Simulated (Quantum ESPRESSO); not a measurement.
# Collinear magnetic orders of FeGe2 with Quantum ESPRESSO, part 2 of 2

Wanted: the moments of FeGe2 and the energy of each order that was tried.

Quantum ESPRESSO 7.5; PBE; plane waves with GBRV 1.5 PBE potentials, no spin-orbit coupling.

So far, absolute magnetization (μB): step 2 (run 1, typed as ferro ++) 3.19; step 3 (run 2, typed as antiferro +−) 2.78.

### Step 4. Run 3, typed as antiferro q=(1/2,1/2,1/2) +−+−

This order needs a doubled cell of 12 atoms. The wavevector q is in fractions of the reciprocal vectors of the crystal's primitive cell, as the cells of these inputs are built from it; moments change sign between cells as cos(2π q·R).

The input, pw.in:

```
&CONTROL
  calculation = 'scf'
  prefix = 'pwscf'
  outdir = './tmp'
  pseudo_dir = './pseudo'
  disk_io = 'nowf'
/
&SYSTEM
  ibrav = 0
  celldm(1) = 8
  nat = 12
  ntyp = 3
  ecutwfc = 40
  ecutrho = 280
  nbnd = 107
  occupations = 'smearing'
  smearing = 'fd'
  degauss = 0.00367493
  nspin = 2
  starting_magnetization(1) = 0.175
  starting_magnetization(2) = -0.175
  starting_magnetization(3) = 0
/
&ELECTRONS
  conv_thr = 2.4d-08
  electron_maxstep = 150
  mixing_beta = 0.3
/
ATOMIC_SPECIES
Fe1    55.8450 fe_pbe_v1.5.uspp.F.UPF
Fe2    55.8450 fe_pbe_v1.5.uspp.F.UPF
Ge     72.6300 ge_pbe_v1.4.uspp.F.UPF
CELL_PARAMETERS alat
  -1.3981878388856    1.3981878388856    1.1581200774958
   0.0000000000000    0.0000000000000    1.1581200774958
   0.0000000000000    1.3981878388856    0.0000000000000
ATOMIC_POSITIONS crystal
Fe1     0.0000000000    0.7500000000    0.0000000000
Fe2     0.5000000000    0.7500000000    0.0000000000
Fe1     0.0000000000    0.2500000000    0.0000000000
Fe2     0.5000000000    0.2500000000    0.0000000000
Ge      0.3451073900    0.6548926100    0.8097852200
Ge      0.8451073900    0.6548926100    0.8097852200
Ge      0.8451073900    0.1548926100    0.5000000000
Ge      0.3451073900    0.1548926100    0.5000000000
Ge      0.6548926100    0.8451073900    0.5000000000
Ge      0.1548926100    0.8451073900    0.5000000000
Ge      0.1548926100    0.3451073900    0.1902147800
Ge      0.6548926100    0.3451073900    0.1902147800
K_POINTS automatic
4 8 8 0 0 0
```

Launch:

```
$ OMP_NUM_THREADS=1 mpirun -n 8 pw.x -nk 8 -in pw.in > pw.out
```

The program printed:

```text
     [... lines left out ...]
Program PWSCF v.7.5 starts
     [... lines left out ...]
     number of atoms/cell      =           12
     [... lines left out ...]
     number of electrons       =       176.00
     number of Kohn-Sham states=          107
     kinetic-energy cutoff     =      40.0000  Ry
     charge density cutoff     =     280.0000  Ry
     scf convergence threshold =      2.4E-08
     [... lines left out ...]
     16 Sym. Ops., with inversion, found ( 8 have fractional translation)
     [... lines left out ...]
     number of k points=    39  Fermi-Dirac smearing, width (Ry)=  0.0037
     [... lines left out ...]
     iteration # 13     ecut=    40.00 Ry     beta= 0.30
     [... lines left out ...]
     Magnetic moment per site  (integrated on atomic sphere of radius R)
     atom   1 (R=0.239)  charge= 14.4557  magn=  1.5758
     atom   2 (R=0.239)  charge= 14.4557  magn= -1.5758
     atom   3 (R=0.239)  charge= 14.4557  magn=  1.5758
     atom   4 (R=0.239)  charge= 14.4557  magn= -1.5758
     atom   5 (R=0.249)  charge= 12.0133  magn=  0.0000
     atom   6 (R=0.249)  charge= 12.0133  magn= -0.0000
     atom   7 (R=0.249)  charge= 12.0136  magn= -0.0000
     atom   8 (R=0.249)  charge= 12.0136  magn=  0.0000
     atom   9 (R=0.249)  charge= 12.0136  magn=  0.0000
     atom  10 (R=0.249)  charge= 12.0136  magn= -0.0000
     atom  11 (R=0.249)  charge= 12.0133  magn= -0.0000
     atom  12 (R=0.249)  charge= 12.0133  magn=  0.0000
     [... lines left out ...]
     the Fermi energy is    14.9471 ev
!    total energy              =   -2710.64610908 Ry
     estimated scf accuracy    <       0.00000002 Ry
     smearing contrib. (-TS)   =      -0.00208891 Ry
     [... lines left out ...]
     total magnetization       =     0.00 Bohr mag/cell
     absolute magnetization    =     7.05 Bohr mag/cell
     convergence has been achieved in  13 iterations
```

The job ended after 13 min (8 MPI ranks of Intel Xeon at 2.50GHz (Skylake/Cascade Lake), shared host; peak memory 2.2 GiB).

Spin moment in the atom's sphere by atom:

```
atom  spin moment in the atom's sphere (μB)
 Fe1                                   1.58
 Fe2                                  -1.58
 Fe3                                   1.58
 Fe4                                  -1.58
 Ge5                                   0.00
 Ge6                                   0.00
 Ge7                                   0.00
 Ge8                                   0.00
 Ge9                                   0.00
Ge10                                   0.00
Ge11                                   0.00
Ge12                                   0.00
```

This step gave:

```
smearing term TS       : 0.02842 eV
magnetization          : 0 μB
absolute magnetization : 7.051 μB
final state            : antiferromagnetic
```

### Step 5. Run 4, typed as antiferro q=(0,0,1/2) +−+−

This order needs a doubled cell of 12 atoms.

The input, pw.in:

```
&CONTROL
  calculation = 'scf'
  prefix = 'pwscf'
  outdir = './tmp'
  pseudo_dir = './pseudo'
  disk_io = 'nowf'
/
&SYSTEM
  ibrav = 0
  celldm(1) = 8
  nat = 12
  ntyp = 3
  ecutwfc = 40
  ecutrho = 280
  nbnd = 107
  occupations = 'smearing'
  smearing = 'fd'
  degauss = 0.00367493
  nspin = 2
  starting_magnetization(1) = 0.175
  starting_magnetization(2) = -0.175
  starting_magnetization(3) = 0
/
&ELECTRONS
  conv_thr = 2.4d-08
  electron_maxstep = 150
  mixing_beta = 0.3
/
ATOMIC_SPECIES
Fe1    55.8450 fe_pbe_v1.5.uspp.F.UPF
Fe2    55.8450 fe_pbe_v1.5.uspp.F.UPF
Ge     72.6300 ge_pbe_v1.4.uspp.F.UPF
CELL_PARAMETERS alat
  -0.6990939194428    0.6990939194428    0.5790600387479
   0.6990939194428   -0.6990939194428    0.5790600387479
   1.3981878388856    1.3981878388856   -1.1581200774958
ATOMIC_POSITIONS crystal
Fe1     0.7500000000    0.7500000000    0.0000000000
Fe2     0.7500000000    0.7500000000    0.5000000000
Fe1     0.2500000000    0.2500000000    0.0000000000
Fe2     0.2500000000    0.2500000000    0.5000000000
Ge      0.1548926100    0.6548926100    0.4048926100
Ge      0.1548926100    0.6548926100    0.9048926100
Ge      0.3451073900    0.1548926100    0.2500000000
Ge      0.3451073900    0.1548926100    0.7500000000
Ge      0.6548926100    0.8451073900    0.2500000000
Ge      0.6548926100    0.8451073900    0.7500000000
Ge      0.8451073900    0.3451073900    0.0951073900
Ge      0.8451073900    0.3451073900    0.5951073900
K_POINTS automatic
8 8 4 0 0 0
```

The program printed:

```text
     [... lines left out ...]
Program PWSCF v.7.5 starts
     [... lines left out ...]
     number of atoms/cell      =           12
     [... lines left out ...]
     number of electrons       =       176.00
     number of Kohn-Sham states=          107
     kinetic-energy cutoff     =      40.0000  Ry
     charge density cutoff     =     280.0000  Ry
     scf convergence threshold =      2.4E-08
     [... lines left out ...]
      8 Sym. Ops., with inversion, found ( 4 have fractional translation)
     [... lines left out ...]
     number of k points=    55  Fermi-Dirac smearing, width (Ry)=  0.0037
     [... lines left out ...]
     iteration # 17     ecut=    40.00 Ry     beta= 0.30
     [... lines left out ...]
     Magnetic moment per site  (integrated on atomic sphere of radius R)
     atom   1 (R=0.239)  charge= 14.4580  magn=  1.4890
     atom   2 (R=0.239)  charge= 14.4580  magn= -1.4890
     atom   3 (R=0.239)  charge= 14.4580  magn=  1.4890
     atom   4 (R=0.239)  charge= 14.4580  magn= -1.4890
     atom   5 (R=0.249)  charge= 12.0130  magn=  0.0386
     atom   6 (R=0.249)  charge= 12.0130  magn= -0.0386
     atom   7 (R=0.249)  charge= 12.0138  magn= -0.0000
     atom   8 (R=0.249)  charge= 12.0138  magn= -0.0000
     atom   9 (R=0.249)  charge= 12.0138  magn= -0.0000
     atom  10 (R=0.249)  charge= 12.0138  magn= -0.0000
     atom  11 (R=0.249)  charge= 12.0130  magn= -0.0386
     atom  12 (R=0.249)  charge= 12.0130  magn=  0.0386
     [... lines left out ...]
     the Fermi energy is    14.9660 ev
!    total energy              =   -2710.64448276 Ry
     estimated scf accuracy    <          6.1E-09 Ry
     smearing contrib. (-TS)   =      -0.00240548 Ry
     [... lines left out ...]
     total magnetization       =     0.00 Bohr mag/cell
     absolute magnetization    =     6.68 Bohr mag/cell
     convergence has been achieved in  17 iterations
```

Run time: 16 min. Hardware: 8 MPI ranks; peak memory 2.4 GiB; 1.7 h of CPU time.

Numbers from this step:

| Quantity | Value |
| --- | --- |
| smearing term TS | 0.03273 eV |
| magnetization | 0 μB |
| absolute magnetization | 6.678 μB |
| final state | antiferromagnetic |
| largest moment | 1.489 μB |

### Step 6. Run 5, typed as antiferro q=(1/2,1/2,1/2) +−−+

This order needs a doubled cell of 12 atoms.

The input, pw.in:

```
&CONTROL
  calculation = 'scf'
  prefix = 'pwscf'
  outdir = './tmp'
  pseudo_dir = './pseudo'
  disk_io = 'nowf'
/
&SYSTEM
  ibrav = 0
  celldm(1) = 8
  nat = 12
  ntyp = 3
  ecutwfc = 40
  ecutrho = 280
  nbnd = 107
  occupations = 'smearing'
  smearing = 'fd'
  degauss = 0.00367493
  nspin = 2
  starting_magnetization(1) = 0.175
  starting_magnetization(2) = -0.175
  starting_magnetization(3) = 0
/
&ELECTRONS
  conv_thr = 2.4d-08
  electron_maxstep = 150
  mixing_beta = 0.3
/
ATOMIC_SPECIES
Fe1    55.8450 fe_pbe_v1.5.uspp.F.UPF
Fe2    55.8450 fe_pbe_v1.5.uspp.F.UPF
Ge     72.6300 ge_pbe_v1.4.uspp.F.UPF
CELL_PARAMETERS alat
  -1.3981878388856    1.3981878388856    1.1581200774958
   0.0000000000000    0.0000000000000    1.1581200774958
   0.0000000000000    1.3981878388856    0.0000000000000
ATOMIC_POSITIONS crystal
Fe1     0.0000000000    0.7500000000    0.0000000000
Fe2     0.5000000000    0.7500000000    0.0000000000
Fe2     0.0000000000    0.2500000000    0.0000000000
Fe1     0.5000000000    0.2500000000    0.0000000000
Ge      0.3451073900    0.6548926100    0.8097852200
Ge      0.8451073900    0.6548926100    0.8097852200
Ge      0.8451073900    0.1548926100    0.5000000000
Ge      0.3451073900    0.1548926100    0.5000000000
Ge      0.6548926100    0.8451073900    0.5000000000
Ge      0.1548926100    0.8451073900    0.5000000000
Ge      0.1548926100    0.3451073900    0.1902147800
Ge      0.6548926100    0.3451073900    0.1902147800
K_POINTS automatic
4 8 8 0 0 0
```

The program printed:

```text
     [... lines left out ...]
Program PWSCF v.7.5 starts
     [... lines left out ...]
     number of atoms/cell      =           12
     [... lines left out ...]
     number of electrons       =       176.00
     number of Kohn-Sham states=          107
     kinetic-energy cutoff     =      40.0000  Ry
     charge density cutoff     =     280.0000  Ry
     scf convergence threshold =      2.4E-08
     [... lines left out ...]
     16 Sym. Ops., with inversion, found (12 have fractional translation)
     [... lines left out ...]
     number of k points=    39  Fermi-Dirac smearing, width (Ry)=  0.0037
     [... lines left out ...]
     iteration # 23     ecut=    40.00 Ry     beta= 0.30
     [... lines left out ...]
     Magnetic moment per site  (integrated on atomic sphere of radius R)
     atom   1 (R=0.239)  charge= 14.4771  magn= -0.0004
     atom   2 (R=0.239)  charge= 14.4771  magn=  0.0005
     atom   3 (R=0.239)  charge= 14.4771  magn=  0.0005
     atom   4 (R=0.239)  charge= 14.4771  magn= -0.0004
     atom   5 (R=0.249)  charge= 12.0077  magn=  0.0000
     atom   6 (R=0.249)  charge= 12.0077  magn=  0.0000
     atom   7 (R=0.249)  charge= 12.0080  magn=  0.0000
     atom   8 (R=0.249)  charge= 12.0080  magn=  0.0000
     atom   9 (R=0.249)  charge= 12.0080  magn=  0.0000
     atom  10 (R=0.249)  charge= 12.0080  magn=  0.0000
     atom  11 (R=0.249)  charge= 12.0077  magn=  0.0000
     atom  12 (R=0.249)  charge= 12.0077  magn=  0.0000
     [... lines left out ...]
     the Fermi energy is    14.8232 ev
!    total energy              =   -2710.58526320 Ry
     estimated scf accuracy    <          6.0E-09 Ry
     smearing contrib. (-TS)   =      -0.01027908 Ry
     [... lines left out ...]
     total magnetization       =     0.00 Bohr mag/cell
     absolute magnetization    =     0.00 Bohr mag/cell
     convergence has been achieved in  23 iterations
```

The job ended after 16 min (8 MPI ranks; peak memory 2.2 GiB; 1.9 h of CPU time).

Numbers from this step:

* smearing term TS: 0.1399 eV
* magnetization: 0 μB
* absolute magnetization: 0 μB
* final state: non-magnetic
* largest moment: 0 μB

### Step 7. Run 6, typed as no spin polarisation

The input, pw.in:

```
&CONTROL
  calculation = 'scf'
  prefix = 'pwscf'
  outdir = './tmp'
  pseudo_dir = './pseudo'
  disk_io = 'nowf'
/
&SYSTEM
  ibrav = 0
  celldm(1) = 8
  nat = 6
  ntyp = 2
  ecutwfc = 40
  ecutrho = 280
  nbnd = 56
  occupations = 'smearing'
  smearing = 'fd'
  degauss = 0.00367493
/
&ELECTRONS
  conv_thr = 1.2d-08
  electron_maxstep = 150
  mixing_beta = 0.3
/
ATOMIC_SPECIES
Fe     55.8450 fe_pbe_v1.5.uspp.F.UPF
Ge     72.6300 ge_pbe_v1.4.uspp.F.UPF
CELL_PARAMETERS alat
  -0.6990939194428    0.6990939194428    0.5790600387479
   0.6990939194428   -0.6990939194428    0.5790600387479
   0.6990939194428    0.6990939194428   -0.5790600387479
ATOMIC_POSITIONS crystal
Fe      0.7500000000    0.7500000000    0.0000000000
Fe      0.2500000000    0.2500000000    0.0000000000
Ge      0.1548926100    0.6548926100    0.8097852200
Ge      0.3451073900    0.1548926100    0.5000000000
Ge      0.6548926100    0.8451073900    0.5000000000
Ge      0.8451073900    0.3451073900    0.1902147800
K_POINTS automatic
8 8 8 0 0 0
```

The program printed:

```text
     [... lines left out ...]
Program PWSCF v.7.5 starts
     [... lines left out ...]
     number of atoms/cell      =            6
     [... lines left out ...]
     number of electrons       =        88.00
     number of Kohn-Sham states=           56
     kinetic-energy cutoff     =      40.0000  Ry
     charge density cutoff     =     280.0000  Ry
     scf convergence threshold =      1.2E-08
     [... lines left out ...]
     16 Sym. Ops., with inversion, found ( 8 have fractional translation)
     [... lines left out ...]
     number of k points=    59  Fermi-Dirac smearing, width (Ry)=  0.0037
     [... lines left out ...]
     iteration # 12     ecut=    40.00 Ry     beta= 0.30
     [... lines left out ...]
     the Fermi energy is    14.8233 ev
!    total energy              =   -1355.29264884 Ry
     estimated scf accuracy    <          6.8E-09 Ry
     smearing contrib. (-TS)   =      -0.00513958 Ry
     [... lines left out ...]
     convergence has been achieved in  12 iterations
```

It took 92 s on 8 MPI ranks; peak memory 0.85 GiB.

Read from the output:

```yaml
smearing_term_ts: 0.06993 eV
final_state: non-magnetic (no spin polarisation)
```

### Step 8. The states side by side

An order is kept where moments of 0.15 μB or more survive with the typed signs; meshes match where a doubled cell samples the same k points as the first cell.

Orders:

| start | final state | typed order kept | energy over the lowest (meV a seeded atom) | largest site moment (μB) | net moment (μB a cell of the first run) | mesh matched | CPU time (s) |
| --- | --- | --- | --- | --- | --- | --- | --- |
| ferro ++ | ferromagnetic | yes | 30.47 | 1.395 | 2.486 | yes | 2013 |
| antiferro +- | antiferromagnetic | yes | 184.9 | 1.175 | 0 | yes | 2103 |
| antiferro q=(1/2,1/2,1/2) +-+- | antiferromagnetic | yes | 0 | 1.576 | 0 | yes | 4830 |
| antiferro q=(0,0,1/2) +-+- | antiferromagnetic | yes | 5.532 | 1.489 | 0 | yes | 6293 |
| antiferro q=(1/2,1/2,1/2) +--+ | non-magnetic | no | 207 | 5.35e-4 | 0 | yes | 6729 |
| no spin polarisation | non-magnetic | - | 206.8 | 0 | 0 | yes | 631.5 |

### Step 9. Summary of results

| Item | Value |
| --- | --- |
| lowest state found | antiferromagnetic (from antiferro q=(1/2,1/2,1/2) +-+-) |
| largest site moment | 1.58 μB |
| next state with moments | antiferromagnetic, 5.53 meV a seeded atom higher |
| state without moments | 207 meV a seeded atom higher |

What this shows: 1 start lost its moments. Only these 6 starts were compared; other wavevectors, canted and longer-period orders were not. A computed site moment is spin alone and hangs on the region that is counted: the program's spheres do not touch and miss the tail of the moment. Measured moments hold any orbital part as well, and belong to the order of the sample, which need not be the order of this run.

Calculation against experiment:

| quantity | measured | in the sphere |
| --- | --- | --- |
| moment (Fe) (μB) | 1.2 | 1.58 (+31.3 %) |

Measured values from arxiv:2108.06882 (2021).

How well it matches: The moment is off by +31.3 %. No cell relaxation is part of this session.

[Logs and program files are shortened in this print: banners, set-up blocks, solver, clock and traceback lines can be left out without a mark of their own.]

[Logs are printed without paths, hosts, clocks, repeated set-up lines and the standing remarks that a program may print on its own settings, such as how far it seeks lower states.]

[Hosts, paths, dates, database ids (printed as entryN), source tags and the programs' standing remarks are cut or masked in the printed files.]

[Where a cell is said to come from a database of computed structures, the database is the Materials Project.]
